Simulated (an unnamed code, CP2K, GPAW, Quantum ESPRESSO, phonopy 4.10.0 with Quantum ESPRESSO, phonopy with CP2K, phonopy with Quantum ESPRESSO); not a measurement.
# Si: heat capacity C_V against temperature, fitted and tested on a withheld row

System: Si, 2 Si in the cell, space group I4_1/amd. Cell as run: a = 3.613, b = 3.613, c = 3.613 Å, angles 97.5, 97.5, 137.6°, 2 atoms.

Method: DFT LDA, scalar-relativistic, plane waves, JTH PAW pseudopotentials (phonopy 4.10.0 with Quantum ESPRESSO 7.5). Settings shared by all rows: X LDA, P JTH PAW, cutoff 40 Ry, smearing width 0.00735 Ry, 8×8×8 k-mesh, own relaxed cell on, 2×2×2 supercell, displacement 0.02 Å, n displaced cells 1. These are harmonic frequencies at zero temperature: anharmonic shifts and linewidths and thermal expansion are left out. The q mesh stands for a supercell only 7.2 Å across, so branches between the solved wavevectors are rough. The structure comes from a database and need not be the phase that is stable at ambient conditions.

Harmonic thermodynamic functions per atom, summed by phonopy over a mesh off the zone centre; melting is ignored.

The table, with one value held back:

```
temperature (K)  heat capacity C_V (J/mol-atom/K)
              0                              0.00
             50                              4.43
            100                             12.15
            200                             19.89
            300                                 ?
            400                             23.48
            500                             23.99
            600                             24.27
            700                             24.45
            800                             24.56
            900                             24.64
           1000                             24.70
```

Q: What heat capacity C_V should the row at temperature = 300 K hold? Fit a suitable law to the other rows.

**Law.** At high temperature the harmonic heat capacity approaches 3R as C_V = 3R (1 − Θ²/20T² + b/T⁴), a parabola in 1/T², with Θ the second-moment Debye temperature. Only rows above 0.85 × 3R are used. In symbols, C_V = c0 + c1 w + c2 w², w = 10⁴/T², with heat capacity C_V in J/mol-atom/K.

**Fit.** Least squares on 7 rows gives c0 = 24.9431, c1 = -24.7128 and c2 = 20.9528.

```
temperature (K)         w  computed     fit  computed − fit
            400    0.0625     23.48  23.480           0.000
            500      0.04     23.99  23.988           0.002
            600  0.027778     24.27  24.273          -0.003
            700  0.020408     24.45  24.447           0.003
            800  0.015625     24.56  24.562          -0.002
            900  0.012346     24.64  24.641          -0.001
           1000      0.01     24.70  24.698           0.002
```

The intercept, 24.94, stands against 3R = 24.94 J/(mol K). From the linear term, Θ = √(−20 × 10⁴ c1 / c0) = 445 K.

**Prediction.** At temperature = 300 K, w = 0.11111, so the law predicts 22.456 J/mol-atom/K. The computed value is 22.44 J/mol-atom/K, 0.016 below the prediction (0.1 % of it). The row lies beyond the fitted rows, so this is an extrapolation. The miss is 8 times the rms residual of the fit, 0.002.

The run (Quantum ESPRESSO, forces on displaced supercells, LDA, Si, 2 atoms in the unit cell, k-mesh 8×8×8, supercell 2×2×2) took 15 min on 4 threads of Arm Neoverse V1, shared host.

[Host names and launcher messages were left out of these logs when they were recorded.]

[Logs are printed without paths, hosts, clocks, repeated set-up lines and the standing remarks that a program may print on its own settings, such as how far it seeks lower states.]

[Hosts, paths, dates, database ids (printed as entryN), source tags and the programs' standing remarks are cut or masked in the printed files.]
